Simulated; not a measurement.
**GaP (F-43m): refractive index against wavelength**

The refractive index of GaP (F-43m) below the direct gap (1.83 eV on the mesh) is read from one computed spectrum, n = √(Re ε).

It takes space group F-43m (No. 216, cubic). The conventional cell has a = 5.451 Å, b = 5.451 Å, c = 5.451 Å, α = 90.00°, β = 90.00°, γ = 90.00°. Ga on site a has 4 P at 2.36 Å as nearest neighbours. P on site c has 4 Ga at 2.36 Å as nearest neighbours.

Method: PBE, independent particles, k-mesh 8×8×8 with interpolation inside its cells, Gaussian parameter 0.1 eV.

Launch of the response step: `dft run input.yaml --threads 4 --pin off --max-ram 8192MiB --backend cpu --events-out ev --progress --plain --runs-dir out`. The run took 3 s, on 4 threads of Intel(R) Xeon(R) CPU @ 2.60GHz (Ice Lake), on a shared host.

```
wavelength (nm)  photon energy E (eV)       n
           3000                 0.413  3.3156
           2000                 0.620  3.3356
           1550                 0.800  3.3603
           1310                 0.946  3.3862
           1064                 1.165       ?
```

In the single-oscillator model n² − 1 = E₀E_d/(E₀² − E²), so 1/(n² − 1) = E₀/E_d − E²/(E₀E_d) is linear in E².

Working, on the rows shown:

| x = E² (eV²) | y = 1/(n² − 1) |
| --- | --- |
| 0.170801 | 0.100068 |
| 0.384302 | 0.0987535 |
| 0.639837 | 0.0971665 |
| 0.895757 | 0.0955443 |

Means: x̄ = 0.52267, ȳ = 0.097883. Σ(x − x̄)(y − ȳ) = -0.001846, Σ(x − x̄)² = 0.2959. Slope = -0.001846 / 0.2959 = -0.006238; intercept = ȳ − slope · x̄ = 0.10114. Turned back into n, the line misses the rows shown by at most 0.00023.

**Question.** Predict the last column of the withheld row from the fit.

**Answer.** At x = 1.3578 the line gives y = 0.092673, that is 3.4337. The run gave 3.4360, so the extrapolation is off by 0.0023, 1.9 % of the range in the table.

Refitted with all rows, the slope is -0.006342 and the intercept 0.10119. These give E₀ = √(intercept/−slope) = 3.99 eV and E_d = E₀/intercept = 39.5 eV; E₀ is 2.2 times the direct gap. The electronic limit at long wavelengths, without lattice vibrations, is n = √(1 + 1/intercept) = 3.299. Excitons are left out and so are local fields; PBE gaps are as a rule too small. Spin-orbit coupling is left out.

[Logs are printed without paths, hosts, clocks, repeated set-up lines and the standing remarks that a program may print on its own settings, such as how far it seeks lower states.]
